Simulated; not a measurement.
# Collinear magnetic orders of EuAgSeF, part 2 of 2

A self-consistent run ends on one state, which hangs on the start. Several orders of EuAgSeF are therefore started and their energies compared.

Plane-wave spin-polarised DFT; first run at PBEsol with U = 6 eV on Eu f; each input names its own settings.

So far. Step 2 (Start 1: ferro ++): The run ends ferromagnetic, with moments up to 6.76 μB. Step 3 (Run 2 (antiferro +−)): The run ends antiferromagnetic, with moments up to 6.76 μB.

In doubt: couplings from runs with rigid moments are approximate, which bears on exchange couplings and what follows from them.

### Step 4. Order 3, typed as antiferro q=(1/2,1/2,0) +−+−

Level of this step: PBEsol with U = 6 eV on Eu f; plane-wave spin-polarised DFT, collinear, default PAW files, self-consistent single point.

Wavevectors q are in fractions of the reciprocal vectors of the first cell as typed.

The cell is doubled to 16 atoms to hold this order.

Input file input.yaml:

```yaml
crystal:
  lattice:
    - [8.30854, 0.0, 0.0]
    - [4.15427, 4.15427, 0.0]
    - [0.0, 0.0, 9.2183]
  atoms:
    - { symbol: Eu, position: [0.25, 0.0, 0.34758], spin: 7.0 }
    - { symbol: Eu, position: [0.75, 0.0, 0.34758], spin: -7.0 }
    - { symbol: Eu, position: [0.75, 0.5, 0.65242], spin: 7.0 }
    - { symbol: Eu, position: [0.25, 0.5, 0.65242], spin: -7.0 }
    - { symbol: Ag, position: [0.0, 0.0, 0.0] }
    - { symbol: Ag, position: [0.5, 0.0, 0.0] }
    - { symbol: Ag, position: [0.0, 0.5, 0.0] }
    - { symbol: Ag, position: [0.5, 0.5, 0.0] }
    - { symbol: Se, position: [0.75, 0.5, 0.1968] }
    - { symbol: Se, position: [0.25, 0.5, 0.1968] }
    - { symbol: Se, position: [0.25, 0.0, 0.8032] }
    - { symbol: Se, position: [0.75, 0.0, 0.8032] }
    - { symbol: F, position: [0.0, 0.0, 0.5] }
    - { symbol: F, position: [0.5, 0.0, 0.5] }
    - { symbol: F, position: [0.0, 0.5, 0.5] }
    - { symbol: F, position: [0.5, 0.5, 0.5] }
magnetization:
  spin_polarized: true
kpoints:
  mp_grid: { grid: [3, 6, 4] }
hamiltonian:
  xc: pbesol
  hubbard:
    sites: [{ species: Eu, l: f, u_eff: 6.0 }]
    projectors: ortho-atomic
scf:
  occupations: { method: fermi_dirac, width: 0.02 }
  lower_state_search: "off"
checkpoint:
  write: ground.run
  compress: false
  write_wavefunctions: false
  write_every: 100000
```

Command:

```console
> dft run input.yaml --threads 4 --pin off --max-ram 8192MiB --backend cpu --events-out ev --progress --plain --runs-dir out
```

Numbers of over 12 decimals in the logs are rounded to 6 here.

Output:

```text
[...]
Crystal: 16 atoms, lattice volume = 318.178 Å³
Basis set: ecut = 420 eV, 6179 PW (Γ)
Bands: 159, of which v1, the nominal top of the filled ones, is band 118 counted from 1 (117 counted from 0)
Symmetry: 8 space group operations
[...]
k-points: 24 of 72
[...]
Starting moments: Σ|m| = 28 μB on 4 of 16 sites
[...]
Free energy (F): -89664.802148 eV
[...]
Internal energy: -89664.802148 eV  (E = F + TS)
E sigma→0 (E₀):  -89664.802148 eV
Fermi energy:    11.591496 eV
[...]
Occupation matrices written to <dir>
[key lines of the parts left out:]
SCF converged after 23 iterations
Magnetization: 0.0000 μB (118.0000 up, 118.0000 down)
```

It took 59 s on 4 threads of Arm Neoverse V1, shared host; peak memory 2.6 GiB.

Site moment by atom:

| atom | site moment (μB) |
| --- | --- |
| Eu1 | 6.76 |
| Eu2 | -6.76 |
| Eu3 | 6.76 |
| Eu4 | -6.76 |
| Ag5 | 0.00 |
| Ag6 | 0.00 |
| Ag7 | 0.00 |
| Ag8 | 0.00 |
| Se9 | 0.00 |
| Se10 | 0.00 |
| Se11 | 0.00 |
| Se12 | 0.00 |
| F13 | 0.00 |
| F14 | 0.00 |
| F15 | 0.00 |
| F16 | 0.00 |

The run ends antiferromagnetic, with moments up to 6.76 μB, 0.0664 meV an atom below the first run in free energy.

### Step 5. Order 4, typed as antiferro q=(0,1/2,0) +−+−

A self-consistent run from these starting moments shows which magnetic state they lead to.

The cell is doubled to 16 atoms to hold this order.

This run holds the same structure in another cell (a 8.309 → 4.154 Å, b 5.875 → 8.309 Å, γ 45.0 → 90.0°).

input.yaml, the sections that differ from step 4:

```yaml
crystal:
  lattice:
    - [4.15427, 0.0, 0.0]
    - [0.0, 8.30854, 0.0]
    - [0.0, 0.0, 9.2183]
  atoms:
    - { symbol: Eu, position: [0.5, 0.0, 0.34758], spin: 7.0 }
    - { symbol: Eu, position: [0.5, 0.5, 0.34758], spin: -7.0 }
    - { symbol: Eu, position: [0.0, 0.25, 0.65242], spin: 7.0 }
    - { symbol: Eu, position: [0.0, 0.75, 0.65242], spin: -7.0 }
    - { symbol: Ag, position: [0.0, 0.0, 0.0] }
    - { symbol: Ag, position: [0.0, 0.5, 0.0] }
    - { symbol: Ag, position: [0.5, 0.25, 0.0] }
    - { symbol: Ag, position: [0.5, 0.75, 0.0] }
    - { symbol: Se, position: [0.0, 0.25, 0.1968] }
    - { symbol: Se, position: [0.0, 0.75, 0.1968] }
    - { symbol: Se, position: [0.5, 0.0, 0.8032] }
    - { symbol: Se, position: [0.5, 0.5, 0.8032] }
    - { symbol: F, position: [0.0, 0.0, 0.5] }
    - { symbol: F, position: [0.0, 0.5, 0.5] }
    - { symbol: F, position: [0.5, 0.25, 0.5] }
    - { symbol: F, position: [0.5, 0.75, 0.5] }
kpoints:
  mp_grid: { grid: [6, 3, 4] }
# magnetization, hamiltonian, scf, checkpoint: as in step 4
```

Output:

```text
[...]
Crystal: 16 atoms, lattice volume = 318.178 Å³
Basis set: ecut = 420 eV, 6181 PW (Γ)
Bands: 159, of which v1, the nominal top of the filled ones, is band 118 counted from 1 (117 counted from 0)
Symmetry: 4 space group operations
[...]
k-points: 28 of 72
[...]
Starting moments: Σ|m| = 28 μB on 4 of 16 sites
[...]
Free energy (F): -89664.801795 eV
[...]
Internal energy: -89664.801795 eV  (E = F + TS)
E sigma→0 (E₀):  -89664.801795 eV
Fermi energy:    11.592806 eV
[...]
Occupation matrices written to <dir>
[key lines of the parts left out:]
SCF converged after 23 iterations
Magnetization: 0.0000 μB (118.0000 up, 118.0000 down)
```

The job ended after 71 s (4 threads; peak memory 2.8 GiB).

The run ends antiferromagnetic, with moments up to 6.76 μB.

### Step 6. Ranking

Lowest of the starts tried; no proof of the ground state. Ranking, by row:

| typed order | final state | order kept | energy over the lowest (meV an atom) | energy (meV a magnetic atom) | largest moment (μB) | net moment (μB a cell) | atoms |
| --- | --- | --- | --- | --- | --- | --- | --- |
| antiferro q=(1/2,1/2,0) +-+- | antiferromagnetic | yes | 0 | 0 | 6.761 | 0 | 16 |
| antiferro q=(0,1/2,0) +-+- | antiferromagnetic | yes | 0.022 | 0.088 | 6.762 | 0 | 16 |
| antiferro +- | antiferromagnetic | yes | 0.033 | 0.131 | 6.761 | 0 | 8 |
| ferro ++ | ferromagnetic | yes | 0.066 | 0.265 | 6.761 | 14 | 8 |

### Step 7. Against a Heisenberg model

Couplings from a run on the lowest state (rigid moments), for some of the shells:

| pair | distance (Å) | mean J (meV) | range within the shell (meV) |
| --- | --- | --- | --- |
| Eu–Eu | 4.07 | -0.0513 | 0 |
| Eu–Eu | 4.15 | -0.0700 | 0 |
| Eu–Eu | 5.88 | 0.00422 | 0 |
| Eu–Eu | 7.05 | 0.00515 | 0 |
| Eu–Eu | 7.14 | 0.00103 | 0 |
| Eu–Eu | 8.31 | 3.9e-4 | 0 |
| Eu–Eu | 9.18 | 0.00658 | 0 |
| Eu–Eu | 9.22 | -4.5e-4 | 0 |

With E = −Σ J e·e over ordered pairs, summed pair by pair out to 10.96 Å, the orders cost (meV a magnetic atom):

| typed order | self-consistent | from the couplings |
| --- | --- | --- |
| antiferro q=(1/2,1/2,0) +-+- | 0.0 | 0.0 |
| antiferro q=(0,1/2,0) +-+- | 0.1 | 0.3 |
| antiferro +- | 0.1 | 0.4 |
| ferro ++ | 0.3 | 0.7 |

### Step 8. What came out

- lowest state found: antiferromagnetic (typed antiferro q=(1/2,1/2,0) +−+−)
- largest site moment in that state: 6.76 μB
- net moment a cell in that state: 0 μB
- next state: antiferromagnetic, 0.0883 meV a magnetic atom higher

What this shows: Of the runs that finished, the antiferromagnetic state from the start «antiferro q=(1/2,1/2,0) +−+−» lies lowest, with moments up to 6.76 μB, 0.088 meV a magnetic atom below the next, another antiferromagnetic state. The two lowest states lie so close that the mesh, the functional or spin–orbit coupling could swap them. The moments on Eu change by no more than 1 % between the orders, so they keep their size. A coupling run on the lowest state with moments reads a negative rotation (-0.020 meV a cell at q = (0.00, 0.00, 0.00) of its cell, a point of a coarse mesh), so another order, collinear or not, may lie lower; for orders in the ranking the self-consistent energies outweigh this reading. The couplings rank the orders as the self-consistent runs do, but miss their sizes by more than the largest.

**Limits.** Only the starts of this study were tried, which is no proof of the ground state: further patterns and wavevectors are not in the ranking. The cell is a database entry; whether it is the phase that this substance takes at low temperature was not checked, so the results belong to this structure alone. The program's own search for lower states was off in the run that this rests on. The 4f shell is half filled, so it carries no orbital moment to first order.

[Logs and program files are shortened in this print: banners, set-up blocks, solver, clock and traceback lines can be left out without a mark of their own.]

[Logs are printed without paths, hosts, clocks, repeated set-up lines and the standing remarks that a program may print on its own settings, such as how far it seeks lower states.]

[Hosts, paths, dates, database ids (printed as entryN), source tags and the programs' standing remarks are cut or masked in the printed files.]

[Where a cell is said to come from a database of computed structures, the database is the Materials Project.]
